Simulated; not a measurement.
# Ionisation potential and electron affinity of Te2Mo (layers cut from the bulk crystal)

Aim: where the band edges of Te2Mo (layers cut from the bulk crystal) lie below the vacuum, level by level.

Calculated with an electronic-structure code; density functionals and G0W0, plane waves, PAW, Coulomb interaction cut off across the vacuum.

## (1) The starting structure

The cell holds 9 atoms: 6 Te and 3 Mo. Cell: a = 3.437 Å, b = 3.437 Å, c = 57.100 Å, α = 90.0°, β = 90.0°, γ = 120.0°. It derives from Te2Mo. Regions: layer 1, 3 atoms (2 Te and 1 Mo); layer 2, 3 atoms (2 Te and 1 Mo); layer 3, 3 atoms (2 Te and 1 Mo). Vacuum lies along c.

The structure was relaxed with PBEsol-D3(BJ). In the band run's own cell and settings the largest force is 0.12 eV/Å. The runs that relaxed it are not among those shown. Spin-orbit coupling is left out unless a step names it. The default PAW set here is soft_2. Its files were made with PBE. The Coulomb interaction is cut off across the vacuum.

## (2) PBEsol, 6×6×1 mesh

The cheap functional maps the bands first; the places of the edges decide which points the dearer methods must see.

This step: DFT, PBEsol, plane waves, PAW.

The input, input.yaml:

```yaml
crystal:
  lattice:
    - [3.4374183584, 0.0, 0.0]
    - [-1.7187091792, 2.9768916218, 0.0]
    - [0.0, 0.0, 57.1]
  atoms:
    - { symbol: Te, position: [0.3333333333, 0.6666666667, 0.351464236] }
    - { symbol: Mo, position: [0.6666666667, 0.3333333333, 0.3832459711] }
    - { symbol: Te, position: [0.3333333333, 0.6666666667, 0.4150962084] }
    - { symbol: Te, position: [0.6666666667, 0.3333333333, 0.4682248637] }
    - { symbol: Mo, position: [0.3333333333, 0.6666666667, 0.5] }
    - { symbol: Te, position: [0.6666666667, 0.3333333333, 0.5317751363] }
    - { symbol: Te, position: [0.3333333333, 0.6666666667, 0.5849037916] }
    - { symbol: Mo, position: [0.6666666667, 0.3333333333, 0.6167540289] }
    - { symbol: Te, position: [0.3333333333, 0.6666666667, 0.648535764] }
  periodic: [true, true, false]
kpoints:
  mp_grid: { grid: [6, 6, 1] }
  band_path:
    path:
      - [0, 0, 0]
      - [0.5, 0, 0]
      - [0.3333333333333, 0.3333333333333, 0]
      - [0, 0, 0]
    npoints: 6
hamiltonian:
  xc: pbesol
scf:
  occupations: { method: fermi_dirac, width: 0.02 }
  n_extra_bands: 7
output:
  eigenvalues: true
  forces: true
  stress: true
```

On the command line:

```console
dft run input.yaml --threads 32 --pin off --max-ram 129024MiB --backend cuda --events-out ev --progress --plain --runs-dir out --devices 1 --max-vram 157GiB  # rebuilt from the run's record
```

Numbers of over 12 decimals in the logs are rounded to 6 here.

Output:

```text
scf.n_extra_bands = 7 over 69 filled bands (N_el = 138.0): the run solves 76 bands
GPUs: using 1 of 1 available (devices: 1).
Engine: dft, aarch64-unknown-linux-gnu
Pseudopotentials: kind: paw
Pseudopotential: Te, paw, valence charge 16, recommended cutoff 420 eV (normal), Te.paw
Pseudopotential: Mo, paw, valence charge 14, recommended cutoff 420 eV (normal), Mo.paw
Functional definition: PBEsol
  exchange = pbesol_x
  correlation = pbesol_c
device memory: the entry about to start is reckoned to put 13.9 GiB on a device that reports 182.5 GiB free (of which the cap on the GPU budget leaves the run 157.0 GiB)
GPU FFT provider: cuFFT
GPU libraries: cuBLAS 13.8.1, cuFFT 12.4.0, cuSOLVER 12.3.2
GPU matrix products: emulated (plane waves: as basis.precision tells), large ones in fixed point in workspaces of 1.00 GiB
Crystal: 9 atoms, lattice volume = 584.294 Å³
Basis set: ecut = 420 eV, 11351 PW (Γ), exchange–correlation on 48×48×768 points (8 copies of the dense FFT grid, shifted against one another)
Bands: 76, of which v1, the nominal top of the filled ones, is band 69 counted from 1 (68 counted from 0)
Symmetry: 12 space group operations
Space group: P-6m2 (ITA 187), of the structure as read, at distance tolerance 8.4e-5 Å
k-points: 7 of 36 (time reversal used)
Non-local potential: Te, projectors of the file, l = 0: 2, l = 1: 2, l = 2: 2, l = 3: 2
Non-local potential: Mo, projectors of the file, l = 0: 3, l = 1: 2, l = 2: 2, l = 3: 1
PAW form: soft (Blöchl's): semilocal exchange-correlation on the pseudo side does not see the compensation charge
PAW frozen core: Te, regenerated for the run's functional, and the local potential with it (the file was generated under x = pbe(κ = 0.804, μ = 0.219515), c = pbe(β = 0.066725))
PAW frozen core: Mo, regenerated for the run's functional, and the local potential with it (the file was generated under x = pbe(κ = 0.804, μ = 0.219515), c = pbe(β = 0.066725))
PAW one-centre angular grid: Te, 590 points (default); XC on 64 Gauss nodes
PAW one-centre angular grid: Mo, 590 points (default); XC on 64 Gauss nodes
Initial density: superposition of atomic densities (neutral atoms: chi_scale 0, normalization atom), corrected by the library's trained network
Initial wavefunctions: pseudopotential atomic-orbital guess
GPU buffer pool allocated for 221184 grid points (all kernels)
GPU transforms: local potential and band sums: pruned to the plane-wave sphere, on 24×24×384
Functional: x = pbesol(κ = 0.804, μ = 0.123457), c = pbesol(β = 0.046)
SCF iter   1: F=—  HF=-56103.863412 eV  |F-HF|=—  |Δ(HF+E_count)|=         —  Δρ=3.75e-3  dr2=1.70e-1  ethr=1.77e-3  ⟨swp⟩=12.6  Hψ=3236  notcnv=0
preconditioner: auto → Resta (q_TF=auto, 2.145 Å⁻¹)  ε∞=4.1  [insulator: Δε(μ)=0.626 eV  Ē_g=6.460 eV  σ=0.020 eV  W_gap=1.00  n_scr=80 (ndim 8)  ℏωp=11.3 eV  f_vac=0.636  D(μ)=0.00/eV (n_scr^D=0)  ε∞_Penn≈4.1  vacuum switching on, ρ_ref=3.0e-3 e/Å³]
SCF iter   2: F=—  HF=-56103.864791 eV  |F-HF|=—  |Δ(HF+E_count)|=   1.38e-3  Δρ=2.42e-3  dr2=2.06e-1  ethr=1.23e-4  ⟨swp⟩=4.1  Hψ=1071  notcnv=0  defer=14
SCF iter   3: F=—  HF=-56103.853428 eV  |F-HF|=—  |Δ(HF+E_count)|=   1.14e-2  Δρ=1.31e-3  dr2=1.19e-2  ethr=1.23e-4  ⟨swp⟩=4.6  Hψ=928  notcnv=0  defer=13
SCF iter   4: F=—  HF=-56103.855722 eV  |F-HF|=—  |Δ(HF+E_count)|=   2.29e-3  Δρ=8.74e-4  dr2=1.49e-2  ethr=8.61e-6  ⟨swp⟩=3.7  Hψ=1028  notcnv=0  defer=11
SCF iter   5: F=—  HF=-56103.854860 eV  |F-HF|=—  |Δ(HF+E_count)|=   8.62e-4  Δρ=1.46e-4  dr2=1.97e-4  ethr=8.61e-6  ⟨swp⟩=3.1  Hψ=784  notcnv=0  defer=11
SCF iter   6: F=—  HF=-56103.854287 eV  |F-HF|=—  |Δ(HF+E_count)|=   5.73e-4  Δρ=5.79e-5  dr2=1.28e-4  ethr=1.42e-7  ⟨swp⟩=4.3  Hψ=1189  notcnv=0  defer=11
SCF iter   7: F=—  HF=-56103.854231 eV  |F-HF|=—  |Δ(HF+E_count)|=   5.55e-5  Δρ=4.72e-5  dr2=4.08e-5  ethr=9.27e-8  ⟨swp⟩=2.7  Hψ=736  notcnv=0  defer=11
SCF iter   8: F=—  HF=-56103.855406 eV  |F-HF|=—  |Δ(HF+E_count)|=   1.17e-3  Δρ=1.47e-5  dr2=2.80e-6  ethr=2.95e-8  ⟨swp⟩=3.0  Hψ=760  notcnv=0  defer=11
SCF iter   9: F=—  HF=-56103.855407 eV  |F-HF|=—  |Δ(HF+E_count)|=   1.43e-6  Δρ=5.81e-6  dr2=3.87e-7  ethr=2.03e-9  ⟨swp⟩=3.0  Hψ=1062  notcnv=0  defer=11
SCF iter  10: F=-56103.855407 eV  HF=-56103.855407 eV  |F-HF|=2.41e-8  |Δ(HF+E_count)|=   1.50e-7  Δρ=1.80e-6  dr2=4.39e-8  ethr=7.25e-11  ⟨swp⟩=17.1  Hψ=3311  notcnv=0
SCF 1 converged in 10 iterations: F = -56103.855407 eV  dr2 = 4.39e-8
[...]
device memory: the entry about to start is reckoned to put 15.3 GiB on a device that reports 182.5 GiB free (of which the cap on the GPU budget leaves the run 157.0 GiB)
NSCF: frozen V_eff on 19 k-points
SCF converged after 10 iterations
Free energy (F): -56103.855407 eV
Harris-Foulkes:  -56103.855407 eV  (|F-HF|=2.41e-8)
Internal energy: -56103.855407 eV  (E = F + TS)
E sigma→0 (E₀):  -56103.855407 eV
Fermi energy:    -4.255396 eV
--- Per-component energies (eV) ---
  E_band       = -4089.585082
  E_kinetic    = 2424.909362
  E_local      = -1312080.148272  (includes V_loc(G=0)·N_el)
  E_nonlocal   = -1408.322064
  E_hartree    = 655507.898035
  E_xc         = -1294.705260
  E_vxc        = -1320.117419  (∫ρ·V_xc dr)
  E_paw        = -36943.347857  (= ΣΔE_a)
  E_vpaw       = -2721.597747  (= ΣTr[D̂ρ^β])
  E_aug_tail   = -0.000977  (compensation charges beyond the density's cutoff)
  E_ewald      = 637686.984836
  E_core_change = 2.876789  (= ΣΔE_core)
  E_smearing   = -0.000000  (= −TS)
  E_closure    = -0.000000  (closes the sum)
  Σ components = -56103.855407   (vs F -56103.855407, Δ=0.00e0)
--- Forces (eV/Å), atoms counted from 1 ---
  atom   1  Te     0.00000000     0.00000000    -0.11963984
  atom   2  Mo     0.00000000    -0.00000000    -0.08808253
  atom   3  Te    -0.00000000     0.00000000    -0.04547611
  atom   4  Te     0.00000000    -0.00000000     0.00882412
  atom   5  Mo     0.00000000     0.00000000     0.00000000
  atom   6  Te     0.00000000    -0.00000000    -0.00882412
  atom   7  Te    -0.00000000     0.00000000     0.04547611
  atom   8  Mo     0.00000000    -0.00000000     0.08808253
  atom   9  Te     0.00000000     0.00000000     0.11963984
  max |Σ_I F_I| component: 4.63e-17 eV/Å
--- 2D stress c σ (N/m, compression-positive) ---
        7.268533       0.000000       0.000000
        0.000000       7.268533       0.000000
        0.000000       0.000000       0.000000
  P = ½ c Tr σ = 7.2685 N/m
--- Band table (eV; the first three rows and the last of 7) ---
[... rows of the band table ...]
  ° read free of the cell's end (the report's vacuum.weakly_bound_levels)
```

The job ended after 1.9 s (1 × NVIDIA GB200 with 32 threads of Arm Neoverse V2, shared host; peak memory 1.2 GiB).

This step gave:

| Quantity | Value |
| --- | --- |
| filled bands | 69 |
| gap | 0.6275 eV |
| valence top at | k = (0.083, 0.000, 0.000) |
| conduction bottom at | k = (0.222, 0.222, 0.000) |
| least direct gap | 1.093 eV |
| cell height | 57.10 Å |
| thickness between outer atoms | 16.96 Å |
| ionisation potential (top face) | 4.563 eV |
| electron affinity (top face) | 3.936 eV |

The gap is indirect, with the least direct gap 0.47 eV higher.

## (3) r2SCAN, 6×6×1 mesh

The meta-GGA depends on the orbitals through the kinetic-energy density, which usually opens the gap somewhat.

This step: DFT, r2SCAN, plane waves, PAW.

input.yaml: that of step 2 with these lines changed.

```diff
@@ -20,11 +20,12 @@
     path:
-      - [0, 0, 0]
-      - [0.5, 0, 0]
-      - [0.3333333333333, 0.3333333333333, 0]
-      - [0, 0, 0]
-    npoints: 6
+      - [0.0, 0.0, 0.0]
+      - [0.5, 0.0, 0.0]
+      - [0.3333333333, 0.3333333333, 0.0]
+      - [0.0833333333, 0.0, 0.0]
+      - [0.2222222222, 0.2222222222, 0.0]
+    npoints: 1
 hamiltonian:
-  xc: pbesol
+  xc: r2scan
 scf:
-  occupations: { method: fermi_dirac, width: 0.02 }
+  occupations: { method: fixed }
   n_extra_bands: 7
```

Output:

```text
[...]
GPUs: using 1 of 1 available (devices: 1).
[...]
GPU FFT provider: cuFFT
GPU libraries: cuBLAS 13.8.1, cuFFT 12.4.0, cuSOLVER 12.3.2
[...]
Crystal: 9 atoms, lattice volume = 584.294 Å³
Basis set: ecut = 500 eV, 14909 PW (Γ), exchange–correlation on 108×108×1728 points (64 copies of the dense FFT grid, shifted against one another)
Bands: 76, of which v1, the nominal top of the filled ones, is band 69 counted from 1 (68 counted from 0)
[... 1 set-up line left out ...]
[...]
k-points: 7 of 36 (time reversal used)
[...]
GPU buffer pool allocated for 314928 grid points (all kernels)
GPU transforms: local potential: pruned to the plane-wave sphere, on 25×25×432; band sums: pruned to the plane-wave sphere, on 27×27×432
[...]
Internal energy: -56873.791365 eV  (E = F + TS)
E sigma→0 (E₀):  -56873.791365 eV
Fermi energy:    -4.650797 eV
[...]
--- Forces (eV/Å), atoms counted from 1 ---
  atom   1  Te    -0.00000000     0.00000000    -0.28904671
  atom   2  Mo     0.00000000    -0.00000000    -0.09455717
  atom   3  Te     0.00000000     0.00000000    -0.14203319
  atom   4  Te     0.00000000    -0.00000000     0.10374897
  atom   5  Mo     0.00000000     0.00000000     0.00000000
  atom   6  Te     0.00000000    -0.00000000    -0.10374897
  atom   7  Te    -0.00000000     0.00000000     0.14203319
  atom   8  Mo    -0.00000000    -0.00000000     0.09455717
  atom   9  Te    -0.00000000     0.00000000     0.28904671
  max |Σ_I F_I| component: 1.39e-17 eV/Å
--- 2D stress c σ (N/m, compression-positive) ---
       16.232250      -0.000000       0.000000
        0.000000      16.232250       0.000000
        0.000000       0.000000       0.000000
  P = ½ c Tr σ = 16.2322 N/m
--- Band table (eV; the first three rows and the last of 7) ---
[... rows of the band table ...]
  ° read free of the cell's end (the report's vacuum.weakly_bound_levels)
[key lines of the parts left out:]
SCF converged after 10 iterations
Free energy (F): -56873.791365 eV
```

It took 2.1 s on 1 × NVIDIA GB200 with 32 threads; peak memory 1.9 GiB; 8.6 s of CPU time.

This step gave:

- gap: 0.7727 eV
- valence top at: Γ
- conduction bottom at: k = (0.222, 0.222, 0.000)
- least direct gap: 1.223 eV
- cell height: 57.10 Å
- thickness between outer atoms: 16.96 Å
- ionisation potential (top face): 4.651 eV
- electron affinity (top face): 3.878 eV

The gap stands +0.15 eV against PBEsol.

## (4) HSE06, 6×6×1 mesh

HSE06 mixes in a quarter of exact exchange at short range. Exchange couples all pairs of k points, which makes a full band path dear, so levels are read on the mesh and at chosen points.

This step: DFT, HSE06, plane waves, PAW.

input.yaml: that of step 3 with these lines changed.

```diff
@@ -27,3 +27,3 @@
 hamiltonian:
-  xc: r2scan
+  xc: hse06
 scf:
@@ -33,3 +33 @@
   eigenvalues: true
-  forces: true
-  stress: true
```

Output:

```text
[...]
GPUs: using 1 of 1 available (devices: 1).
[...]
davidson cushion auto → on  (no smearing: the cushion is to keep the highest requested band from converging to the state above it; pin scf.eigensolver.cushion to override)
[...]
GPU FFT provider: cuFFT
GPU libraries: cuBLAS 13.8.1, cuFFT 12.4.0, cuSOLVER 12.3.2
[...]
Crystal: 9 atoms, lattice volume = 584.294 Å³
Basis set: ecut = 420 eV, 11351 PW (Γ)
[...]
Free energy (F): -56782.387381 eV
Frozen-core exchange: fock
[...]
Internal energy: -56782.387381 eV  (E = F + TS)
E sigma→0 (E₀):  -56782.387381 eV
Fermi energy:    -4.805823 eV
[...]
--- Band table (eV; the first three rows and the last of 7) ---
[... rows of the band table ...]
  the weakly bound empty levels are not read free of the cell's end (exact_exchange)
```

It took 14 s on 1 × NVIDIA GB200 with 32 threads; peak memory 3.8 GiB.

This step gave:

```yaml
gap: 1.026 eV
valence_top_at: Γ
conduction_bottom_at: k = (0.222, 0.222, 0.000)
least_direct_gap: 1.518 eV
ionisation_potential_top_face: 4.806 eV
electron_affinity_top_face: 3.780 eV
```

The gap stands +0.40 eV against PBEsol.

## (5) G0W0@PBEsol, 610 bands, 9×9×1 mesh

G0W0 replaces the xc potential by the self-energy, built once from these orbitals. Only a window of levels is corrected, while the sums run over the empty bands that the input names.

This step: G0W0 on PBEsol, plane waves, PAW.

input.yaml: that of step 4 with these lines changed.

```diff
@@ -17,17 +17,12 @@
 kpoints:
-  mp_grid: { grid: [6, 6, 1] }
-  band_path:
-    path:
-      - [0.0, 0.0, 0.0]
-      - [0.5, 0.0, 0.0]
-      - [0.3333333333, 0.3333333333, 0.0]
-      - [0.0833333333, 0.0, 0.0]
-      - [0.2222222222, 0.2222222222, 0.0]
-    npoints: 1
+  mp_grid: { grid: [9, 9, 1] }
 hamiltonian:
-  xc: hse06
+  xc: pbesol
 scf:
   occupations: { method: fixed }
-  n_extra_bands: 7
-output:
-  eigenvalues: true
+gw:
+  n_empty_bands: 541
+  ecut_chi: 55
+  qp_bands: [v2, c2]
+  qp_kpoints: band_edges
+  screening: { model: contour_deformation }
```

Output:

```text
GPUs: using 1 of 1 available (devices: 1).
[...]
Crystal: 9 atoms, lattice volume = 584.294 Å³
Basis set: ecut = 420 eV, 11351 PW (Γ)
Bands: 83, of which v1, the nominal top of the filled ones, is band 69 counted from 1 (68 counted from 0)
[... 1 set-up line left out ...]
[...]
k-points: 12 of 81 (time reversal used)
[...]
3    71     -3.3248   -13.9381    -3.7578   -18.3899  0.7197    -2.6130    -2.6308  root
[...]
11    68     -4.9498   -17.8141     0.4727   -17.6874  0.7183    -4.6060    -4.6039  root
    11    69     -4.7828   -18.2279     0.3635   -18.2689  0.7204    -4.3807    -4.3783  root
    11    70     -3.6879   -12.8754    -3.3001   -16.7836  0.7455    -3.0708    -3.0799  root
    11    71     -3.5548   -15.4346    -3.6822   -19.8783  0.7181    -2.7752    -2.7933  root
[key lines of the parts left out:]
SCF converged after 11 iterations
Free energy (F): -56103.854720 eV
Fermi energy:    -4.581127 eV
```

Elapsed: 56 s, on 1 × NVIDIA GB200 with 32 threads; peak memory 4 GiB.

Numbers from this step:

```
bands summed                                 : 610
plane waves in the screening matrix          : 525
G0W0 gap on the mesh                         : 0.9128 eV
k of the valence top                         : 0, 0, 0
k of the conduction bottom                   : 0.2222, 0.2222, 0
starting gap on the mesh                     : 0.6431 eV
least direct G0W0 gap on the computed points : 1.298 eV
```

The gap on the mesh goes from 0.64 eV to 0.91 eV, a correction of +0.27 eV. Between the two edge states, bare exchange in place of the xc potential would open the gap by 3.98 eV, and correlation takes back 3.72 eV.

## (6) G0W0@PBEsol, 1395 bands, 9×9×1 mesh

Another rung: the empty bands reach about as high as the screening cutoff, so the two stay in balance.

input.yaml: that of step 5 with these lines changed.

```diff
@@ -22,5 +22,6 @@
   occupations: { method: fixed }
+  convergence: { dr2_threshold: 1.0e-10 }
 gw:
-  n_empty_bands: 541
-  ecut_chi: 55
+  n_empty_bands: 1326
+  ecut_chi: 100.0
   qp_bands: [v2, c2]
```

Output:

```text
GPUs: using 1 of 1 available (devices: 1).
[...]
Crystal: 9 atoms, lattice volume = 584.294 Å³
Basis set: ecut = 420 eV, 11351 PW (Γ)
Bands: 83, of which v1, the nominal top of the filled ones, is band 69 counted from 1 (68 counted from 0)
[... 1 set-up line left out ...]
[...]
k-points: 12 of 81 (time reversal used)
[...]
1    71     -2.1969   -13.0587    -4.0050   -17.4294  0.7316    -1.8272    -1.8312  root
[...]
11    68     -4.9496   -17.8141     0.2220   -17.6874  0.7126    -4.8545    -4.8543  root
    11    69     -4.7826   -18.2279     0.0946   -18.2690  0.7144    -4.6474    -4.6471  root
    11    70     -3.6878   -12.8754    -3.5224   -16.7836  0.7414    -3.2989    -3.3021  root
    11    71     -3.5547   -15.4346    -3.9571   -19.8783  0.7110    -3.0613    -3.0682  root
[key lines of the parts left out:]
SCF converged after 15 iterations
Free energy (F): -56103.854720 eV
Fermi energy:    -4.580971 eV
```

Elapsed: 3.3 min, on 1 × NVIDIA GB200 with 32 threads; peak memory 8.5 GiB; 9.1 min of CPU time.

Numbers from this step:

| Quantity | Value |
| --- | --- |
| bands summed | 1395 |
| plane waves in the screening matrix | 1311 |
| G0W0 gap on the mesh | 0.9864 eV |
| k of the valence top | 0, 0, 0 |
| k of the conduction bottom | 0.2222, 0.2222, 0 |
| starting gap on the mesh | 0.6431 eV |
| least direct G0W0 gap on the computed points | 1.345 eV |

Against the run with 9×9×1 mesh, 541 empty bands, screening to 55 eV, the gap moves by +0.07 eV.

## (7) Edges on one scale

Energies in eV below the vacuum level of the top face. Times are wall times on 1 × NVIDIA GB200 with 32 threads of Arm Neoverse V2, shared host, good to a factor of about two.

| level | mesh | ionisation potential | electron affinity | difference | time |
| --- | --- | --- | --- | --- | --- |
| PBEsol | 6×6×1 | 4.56 | 3.94 | 0.63 | 1.9 s |
| r2SCAN | 6×6×1 | 4.65 | 3.88 | 0.77 | 2.1 s |
| HSE06 | 6×6×1 | 4.81 | 3.78 | 1.03 | 14 s |
| G0W0@PBEsol, 610 bands | 9×9×1 | 4.21 | 3.30 | 0.91 | 56 s |
| G0W0@PBEsol, 1395 bands | 9×9×1 | 4.53 | 3.55 | 0.99 | 3.3 min |

## (8) Outcome

```json
{
 "PBEsol": "IP 4.56 eV, EA 3.94 eV",
 "r2SCAN": "IP 4.65 eV, EA 3.88 eV",
 "HSE06": "IP 4.81 eV, EA 3.78 eV",
 "G0W0@PBEsol, 1395 bands (short of the band limit)": "IP 4.53 eV, EA 3.55 eV",
 "estimated G0W0 limit": "IP 4.78 eV, EA 3.74 eV",
 "known limits": "not at the basis limit; coarse mesh for a sheet; no spin-orbit coupling"
}
```

In words: From 610 to 1395 bands the ionisation potential grows by +0.32 eV while the gap changes by +0.07 eV. A line in one over the bands estimates limits of 4.78 eV and 3.74 eV. Absolute G0W0 levels, the valence edge above all, usually converge more slowly with bands than the gap, and all values hold for this one mesh. The mesh in the plane is coarse for a sheet; gap and any exciton binding can still move on denser ones. The many-body steps are scalar-relativistic: spin-orbit coupling is not in them.

[Paths, hosts, dates, memory and timing lines, banners, echoed tables and standing remarks are left out of the program output.]

[Logs are printed without paths, hosts, clocks, repeated set-up lines and the standing remarks that a program may print on its own settings, such as how far it seeks lower states.]

[Runs of the session that timed out or met a known fault of the program may be left out.]

[Cells called generated may have been cut or substituted from an entry of the Crystallography Open Database or the Materials Project.]

[Hosts, paths, dates, database ids (printed as entryN), source tags and the programs' standing remarks are cut or masked in the printed files.]
